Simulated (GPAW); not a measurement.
# Cost against accuracy in the optics of KTaO3

Settings are changed, step by step, from a base run on KTaO3.

Calculated with GPAW 26.7.0; DFT, LDA, plane-wave PAW (GPAW data sets), scalar-relativistic, RPA, optical limit.

Report form: the programs' logs are mostly left out.

### Step 1. Set-up

The structure is cubic, space group Pm-3m (No. 221). Conventional cell: a = 3.988 Å, b = 3.988 Å, c = 3.988 Å, α = 90.00°, β = 90.00°, γ = 90.00°. Nearest to Ta lie 6 O at 1.99 Å. Nearest to K lie 12 O at 2.82 Å. O has 2 Ta at 1.99 Å and 4 K at 2.82 Å nearest. Farther neighbours and most contacts between anions are not listed.

As a file:

```
Ta K O
1.0
     3.98830    0.00000    0.00000
     0.00000    3.98830    0.00000
     0.00000    0.00000    3.98830
Ta K O
1 1 3
Direct
  0.00000 0.00000 0.00000
  0.50000 0.50000 0.50000
  0.00000 0.00000 0.50000
  0.00000 0.50000 0.00000
  0.50000 0.00000 0.00000
```

### Step 2. Bands for the response

The response needs many more empty bands than the density does.

This step: DFT, LDA, plane-wave PAW (GPAW data sets), scalar-relativistic, bands at fixed density (GPAW 26.7.0).

nscf.py

```python
from ase.dft.bandgap import bandgap
from gpaw import GPAW, FermiDirac

calc = GPAW('gs.gpw').fixed_density(kpts={'size': (8, 8, 8), 'gamma': True}, nbands=73, convergence={'bands': 67},
                                    occupations=FermiDirac(0.001), txt='nscf.txt')
print('gap (eV)', bandgap(calc, output=None)[0])
print('direct gap (eV)', bandgap(calc, direct=True, output=None)[0])
print('top band over the Fermi level (eV)', min(calc.get_eigenvalues(kpt=k)[66] for k in range(len(calc.get_ibz_k_points()))) - calc.get_fermi_level())
calc.write('full.gpw', mode='all')
```

Run with:

```console
> OMP_NUM_THREADS=1 python nscf.py
```

Wall time 2.5 min (1 thread of Arm Neoverse V1, shared host); peak memory 0.24 GiB.

Read-outs, printed or worked out from the files:

```
gap on the k-mesh      : 2.034 eV
direct gap on the mesh : 2.678 eV
```

### Step 3. Dielectric function, RPA

Local fields let the induced charge screen the field inside the cell, which as a rule lowers ε, most along directions where the density is uneven.

This step: DFT, LDA, plane-wave PAW (GPAW data sets), scalar-relativistic, RPA, optical limit (GPAW 26.7.0).

df.py

```python
from gpaw.response.df import DielectricFunction

df = DielectricFunction('full.gpw', frequencies={'type': 'nonlinear', 'domega0': 0.03, 'omega2': 8},
                        ecut=50,
                        eta=0.15,
                        nbands=67,
                        txt='df.txt')
for direction in ['x']:
    df.get_dielectric_function(xc='RPA', direction=direction, filename=f'df_{direction}.csv')
```

Run with:

```console
> OMP_NUM_THREADS=1 python df.py
```

Elapsed: 20 s, on 1 thread; peak memory 0.34 GiB.

Read-outs, printed or worked out from the files:

| Quantity | Value |
| --- | --- |
| electronic dielectric constant ε∞, mean over x, y and z (by symmetry where fewer were run) | 4.982 |
| main peak of Im epsilon, first axis | 5.023 eV |

The Im ε, E ∥ x has structure finer than the step of the table below, so its rows give means over 0.5 eV, whole bins alone (the curve runs from 0 to 14.0 eV). Peaks (eV: height): 3.85: 5.92, 5.03: 6.58, 5.92: 6.04, 10.38: 4.68.

Values under the direct gap are tails of Lorentzian lines. Im ε, E ∥ x against photon energy; means over each step:

photon energy (eV), Im ε, E ∥ x and a bar:
```
      0.5       0.02 
      1.0       0.05 
      1.5       0.08 
      2.0       0.16 #
      2.5       0.57 ###
      3.0       1.70 #########
      3.5       2.79 ###############
      4.0       4.75 ##########################
      4.5       2.76 ###############
      5.0       5.58 ##############################
      5.5       4.07 ######################
      6.0       5.37 #############################
      6.5       2.44 #############
      7.0       1.07 ######
      7.5       1.53 ########
      8.0       2.16 ############
      8.5       2.44 #############
      9.0       4.06 ######################
      9.5       4.36 #######################
     10.0       4.08 ######################
     10.5       4.23 #######################
     11.0       2.40 #############
     11.5       1.85 ##########
     12.0       1.70 #########
     12.5       1.62 #########
     13.0       1.85 ##########
     13.5       1.93 ##########
```

### Step 4. Scissors of 0.4 eV

A scissors shift moves all empty bands up rigidly, as a cheap stand-in for the quasiparticle correction.

Changes to df.py since step 3:

```diff
@@ -6,2 +6,3 @@
                         nbands=67,
+                        eshift=0.4,
                         txt='df.txt')
```

Run with:

```console
> OMP_NUM_THREADS=1 python df.py
```

It took 20 s on 1 thread; peak memory 0.34 GiB.

This step gave:

| Property | Result |
| --- | --- |
| electronic dielectric constant ε∞, mean over x, y and z (by symmetry where fewer were run) | 4.750 |
| main peak of Im epsilon, first axis | 5.421 eV |

The Im ε has structure finer than the step of the table below, so its rows give means over 0.5 eV, whole bins alone (the curve runs from 0 to 14.0 eV). Peaks (eV: height): base run 3.85: 5.92, 5.03: 6.58, 5.92: 6.04, 10.38: 4.68; scissors of 0.4 eV 4.24: 5.92, 5.42: 6.59, 6.28: 6.03, 10.81: 4.68.

The runs together. Im ε against photon energy; means over each step:

```csv
photon energy (eV),base run,scissors of 0.4 eV
0.5,0.0205,0.0155
1.0,0.0454,0.0336
1.5,0.0830,0.0582
2.0,0.162,0.0991
2.5,0.572,0.197
3.0,1.70,0.809
3.5,2.79,1.74
4.0,4.75,3.63
4.5,2.76,4.09
5.0,5.58,3.23
5.5,4.07,5.49
6.0,5.37,4.34
6.5,2.44,5.01
7.0,1.07,1.97
7.5,1.53,1.03
8.0,2.16,1.65
8.5,2.44,2.31
9.0,4.06,2.67
9.5,4.36,4.25
10.0,4.08,4.27
10.5,4.23,4.16
11.0,2.40,3.90
11.5,1.85,2.20
12.0,1.70,1.82
12.5,1.62,1.71
13.0,1.85,1.61
13.5,1.93,1.91
```

ε∞ goes from 4.98 to 4.75 and the main peak goes from 5.02 to 5.42 eV, at about the same cost with the bands' step included (this step alone took 20 s, against 20 s).

### Step 5. Scissors of 0.8 eV

The gap is opened by hand; the transitions move up and the static response falls.

Changes to df.py since step 4:

```diff
@@ -6,3 +6,3 @@
                         nbands=67,
-                        eshift=0.4,
+                        eshift=0.8,
                         txt='df.txt')
```

Run with:

```console
> OMP_NUM_THREADS=1 python df.py
```

Elapsed: 20 s, on 1 thread; peak memory 0.34 GiB.

Read-outs, printed or worked out from the files:

- electronic dielectric constant ε∞, mean over x, y and z (by symmetry where fewer were run): 4.55
- main peak of Im epsilon, first axis: 5.821 eV

The Im ε has structure finer than the step of the table below, so its rows give means over 0.5 eV, whole bins alone (the curve runs from 0 to 14.0 eV). Peaks (eV: height): base run 3.85: 5.92, 5.03: 6.58, 5.92: 6.04, 10.38: 4.68; scissors of 0.8 eV 4.65: 5.93, 5.82: 6.59, 6.71: 6.05, 11.18: 4.68.

The runs together. The Im ε by photon energy; means over each step:

| photon energy (eV) | base run | scissors of 0.8 eV |
| --- | --- | --- |
| 0.5 | 0.0205 | 0.0122 |
| 1.0 | 0.0454 | 0.0259 |
| 1.5 | 0.0830 | 0.0434 |
| 2.0 | 0.162 | 0.0691 |
| 2.5 | 0.572 | 0.115 |
| 3.0 | 1.70 | 0.243 |
| 3.5 | 2.79 | 1.09 |
| 4.0 | 4.75 | 1.76 |
| 4.5 | 2.76 | 4.42 |
| 5.0 | 5.58 | 3.39 |
| 5.5 | 4.07 | 3.93 |
| 6.0 | 5.37 | 5.09 |
| 6.5 | 2.44 | 4.81 |
| 7.0 | 1.07 | 4.40 |
| 7.5 | 1.53 | 1.63 |
| 8.0 | 2.16 | 1.09 |
| 8.5 | 2.44 | 1.73 |
| 9.0 | 4.06 | 2.39 |
| 9.5 | 4.36 | 3.05 |
| 10.0 | 4.08 | 4.36 |
| 10.5 | 4.23 | 4.16 |
| 11.0 | 2.40 | 4.30 |
| 11.5 | 1.85 | 3.48 |
| 12.0 | 1.70 | 2.06 |
| 12.5 | 1.62 | 1.78 |
| 13.0 | 1.85 | 1.70 |
| 13.5 | 1.93 | 1.64 |

ε∞ goes from 4.98 to 4.55 and the main peak goes from 5.02 to 5.82 eV, at about the same cost with the bands' step included (this step alone took 20 s, against 20 s).

### Step 6. Scissors of 1.2 eV

Changes to df.py since step 5:

```diff
@@ -6,3 +6,3 @@
                         nbands=67,
-                        eshift=0.8,
+                        eshift=1.2,
                         txt='df.txt')
```

Run with:

```console
> OMP_NUM_THREADS=1 python df.py
```

Wall time 20 s (1 thread); peak memory 0.34 GiB.

Read-outs, printed or worked out from the files:

| Quantity | Value |
| --- | --- |
| electronic dielectric constant ε∞, mean over x, y and z (by symmetry where fewer were run) | 4.374 |
| main peak of Im epsilon, first axis | 6.223 eV |

The Im ε has structure finer than the step of the table below, so its rows give means over 0.5 eV, whole bins alone (the curve runs from 0 to 14.0 eV). Peaks (eV: height): base run 3.85: 5.92, 5.03: 6.58, 5.92: 6.04, 10.38: 4.68; scissors of 1.2 eV 5.03: 5.93, 6.23: 6.60, 7.10: 6.06, 11.56: 4.64.

The runs together. Table of Im ε by photon energy; means over each step:

| photon energy (eV) | base run | scissors of 1.2 eV |
| --- | --- | --- |
| 0.5 | 0.0205 | 0.00978 |
| 1.0 | 0.0454 | 0.0206 |
| 1.5 | 0.0830 | 0.0337 |
| 2.0 | 0.162 | 0.0515 |
| 2.5 | 0.572 | 0.0792 |
| 3.0 | 1.70 | 0.133 |
| 3.5 | 2.79 | 0.309 |
| 4.0 | 4.75 | 1.38 |
| 4.5 | 2.76 | 1.85 |
| 5.0 | 5.58 | 4.98 |
| 5.5 | 4.07 | 2.87 |
| 6.0 | 5.37 | 4.72 |
| 6.5 | 2.44 | 4.53 |
| 7.0 | 1.07 | 5.25 |
| 7.5 | 1.53 | 3.71 |
| 8.0 | 2.16 | 1.38 |
| 8.5 | 2.44 | 1.20 |
| 9.0 | 4.06 | 1.84 |
| 9.5 | 4.36 | 2.39 |
| 10.0 | 4.08 | 3.44 |
| 10.5 | 4.23 | 4.42 |
| 11.0 | 2.40 | 4.07 |
| 11.5 | 1.85 | 4.39 |
| 12.0 | 1.70 | 3.07 |
| 12.5 | 1.62 | 1.96 |
| 13.0 | 1.85 | 1.73 |
| 13.5 | 1.93 | 1.68 |

ε∞ goes from 4.98 to 4.37 and the main peak goes from 5.02 to 6.22 eV, at about the same cost with the bands' step included (this step alone took 20 s, against 20 s).

### Step 7. Scissors of 1.6 eV

Changes to df.py since step 6:

```diff
@@ -6,3 +6,3 @@
                         nbands=67,
-                        eshift=1.2,
+                        eshift=1.6,
                         txt='df.txt')
```

Run with:

```console
> OMP_NUM_THREADS=1 python df.py
```

The job ended after 20 s (1 thread; peak memory 0.34 GiB).

Numbers from this step:

| Item | Value |
| --- | --- |
| electronic dielectric constant ε∞, mean over x, y and z (by symmetry where fewer were run) | 4.218 |
| main peak of Im epsilon, first axis | 6.621 eV |

The Im ε has structure finer than the step of the table below, so its rows give means over 0.5 eV, whole bins alone (the curve runs from 0 to 14.0 eV). Peaks (eV: height): base run 3.85: 5.92, 5.03: 6.58, 5.92: 6.04, 10.38: 4.68; scissors of 1.6 eV 5.47: 5.92, 6.60: 6.56, 7.50: 6.07, 12.02: 4.66.

The runs together. The Im ε by photon energy; means over each step:

```csv
photon energy (eV),base run,scissors of 1.6 eV
0.5,0.0205,0.00801
1.0,0.0454,0.0167
1.5,0.0830,0.0269
2.0,0.162,0.0401
2.5,0.572,0.0588
3.0,1.70,0.0893
3.5,2.79,0.153
4.0,4.75,0.416
4.5,2.76,1.62
5.0,5.58,2.17
5.5,4.07,5.12
6.0,5.37,2.64
6.5,2.44,5.34
7.0,1.07,4.14
7.5,1.53,5.47
8.0,2.16,3.05
8.5,2.44,1.20
9.0,4.06,1.37
9.5,4.36,2.00
10.0,4.08,2.39
10.5,4.23,3.77
11.0,2.40,4.42
11.5,1.85,4.05
12.0,1.70,4.39
12.5,1.62,2.70
13.0,1.85,1.89
13.5,1.93,1.71
```

ε∞ goes from 4.98 to 4.22 and the main peak goes from 5.02 to 6.62 eV, at about the same cost with the bands' step included (this step alone took 20 s, against 20 s).

### Step 8. Scissors of 2 eV

Changes to df.py since step 7:

```diff
@@ -6,3 +6,3 @@
                         nbands=67,
-                        eshift=1.6,
+                        eshift=2.0,
                         txt='df.txt')
```

Run with:

```console
> OMP_NUM_THREADS=1 python df.py
```

It took 20 s on 1 thread; peak memory 0.34 GiB.

Numbers from this step:

| Quantity | Value |
| --- | --- |
| electronic dielectric constant ε∞, mean over x, y and z (by symmetry where fewer were run) | 4.079 |
| main peak of Im epsilon, first axis | 7.024 eV |

The runs together. The Im ε by photon energy; read off at these points:

| photon energy (eV) | base run | scissors of 2 eV |
| --- | --- | --- |
| 0.000 | 0 | 0 |
| 0.250 | 0.00992 | 0.00329 |
| 0.500 | 0.0203 | 0.00664 |
| 0.750 | 0.0317 | 0.0101 |
| 1.000 | 0.0449 | 0.0138 |
| 1.250 | 0.0609 | 0.0177 |
| 1.500 | 0.0816 | 0.0219 |
| 1.750 | 0.111 | 0.0267 |
| 2.000 | 0.156 | 0.0320 |
| 2.250 | 0.240 | 0.0382 |
| 2.500 | 0.471 | 0.0455 |
| 2.750 | 1.26 | 0.0543 |
| 3.000 | 1.94 | 0.0652 |
| 3.250 | 1.51 | 0.0794 |
| 3.500 | 2.31 | 0.0985 |
| 3.750 | 5.44 | 0.126 |
| 3.850 | 5.92 | 0.141 |
| 4.000 | 5.12 | 0.170 |
| 4.250 | 2.58 | 0.254 |
| 4.500 | 2.44 | 0.487 |
| 4.750 | 4.25 | 1.27 |
| 5.000 | 6.50 | 1.96 |
| 5.250 | 4.58 | 1.54 |
| 5.500 | 3.48 | 2.34 |
| 5.750 | 5.23 | 5.45 |
| 5.918 | 6.04 | 5.72 |
| 6.000 | 5.72 | 5.15 |
| 6.250 | 4.12 | 2.62 |
| 6.500 | 2.20 | 2.46 |
| 6.750 | 1.46 | 4.27 |
| 7.000 | 0.968 | 6.51 |
| 7.041 | 0.935 | 6.57 |
| 7.250 | 1.05 | 4.62 |
| 7.500 | 1.56 | 3.50 |
| 7.750 | 1.80 | 5.25 |
| 7.907 | 1.71 | 6.07 |
| 8.000 | 2.10 | 5.77 |
| 8.250 | 2.62 | 4.17 |
| 8.500 | 2.11 | 2.24 |
| 8.750 | 3.27 | 1.48 |
| 9.000 | 4.06 | 0.983 |
| 9.250 | 4.54 | 1.06 |
| 9.284 | 4.58 | 1.12 |
| 9.500 | 4.38 | 1.58 |
| 9.750 | 4.15 | 1.80 |
| 10.000 | 3.91 | 2.10 |
| 10.250 | 4.41 | 2.64 |
| 10.376 | 4.67 | 2.15 |
| 10.500 | 4.46 | 2.12 |
| 10.750 | 3.14 | 3.28 |
| 11.000 | 2.38 | 4.06 |
| 11.250 | 1.89 | 4.56 |
| 11.500 | 1.88 | 4.38 |
| 11.750 | 1.76 | 4.13 |
| 12.000 | 1.64 | 3.93 |
| 12.250 | 1.79 | 4.42 |
| 12.500 | 1.56 | 4.47 |
| 12.750 | 1.62 | 3.13 |
| 13.000 | 1.89 | 2.40 |
| 13.250 | 1.96 | 1.90 |
| 13.500 | 1.90 | 1.88 |
| 13.750 | 1.93 | 1.76 |

ε∞ goes from 4.98 to 4.08 and the main peak goes from 5.02 to 7.02 eV, at about the same cost with the bands' step included (this step alone took 20 s, against 20 s).

### Step 9. Runs side by side

Times include the step that made the bands; memory is that of the last step alone.

Times are for 1 thread of Arm Neoverse V1, shared host. The series side by side:

| no. | run | electronic dielectric constant ε∞, mean over x, y and z (by symmetry where fewer were run) | main peak of Im epsilon, first axis (eV) | time | memory (GiB) |
| --- | --- | --- | --- | --- | --- |
| 1 | dielectric function, RPA | 4.982 | 5.023 | 2.9 min | 0.34 |
| 2 | scissors of 0.4 eV | 4.750 | 5.421 | 2.9 min | 0.34 |
| 3 | scissors of 0.8 eV | 4.55 | 5.821 | 2.9 min | 0.34 |
| 4 | scissors of 1.2 eV | 4.374 | 6.223 | 2.9 min | 0.34 |
| 5 | scissors of 1.6 eV | 4.218 | 6.621 | 2.9 min | 0.34 |
| 6 | scissors of 2 eV | 4.079 | 7.024 | 2.9 min | 0.34 |

### Step 10. Summary of results

| Quantity | Value |
| --- | --- |
| electronic dielectric constant ε∞, mean over x, y and z (by symmetry where fewer were run) (RPA) | 4.98 |
| main peak of Im epsilon, first axis | 5.02 eV |

**Reading.** ε∞ moves most in “scissors of 2 eV” (-18 %), “scissors of 1.6 eV” (-15 %) and “scissors of 1.2 eV” (-12 %). On the mesh the gap is 2.03 eV and the least direct gap 2.68 eV, so on this mesh the band edges lie at different points. Across the runs of step 9 the electronic dielectric constant ε∞, mean over x, y and z (by symmetry where fewer were run) runs from 4.08 (scissors of 2 eV) to 4.98 (dielectric function, RPA). Excitons and phonon-assisted transitions are missing; LDA gaps are as a rule too small, which pulls the onset down and ε∞ up. Spin-orbit coupling is left out although heavy atoms are present. The sum runs over mesh points, so small or evenly spaced maxima can still be ripples of the mesh. In this version of GPAW the matrix elements of the optical limit are incomplete, which can lower ε − 1 by up to a tenth where first-row anions or d states rule, and shift it by more in d metals.

[Machine, clock and banner lines and Python warnings are left out of the logs.]

[Logs are printed without paths, hosts, clocks, repeated set-up lines and the standing remarks that a program may print on its own settings, such as how far it seeks lower states.]

[Hosts, paths, dates, database ids (printed as entryN), source tags and the programs' standing remarks are cut or masked in the printed files.]
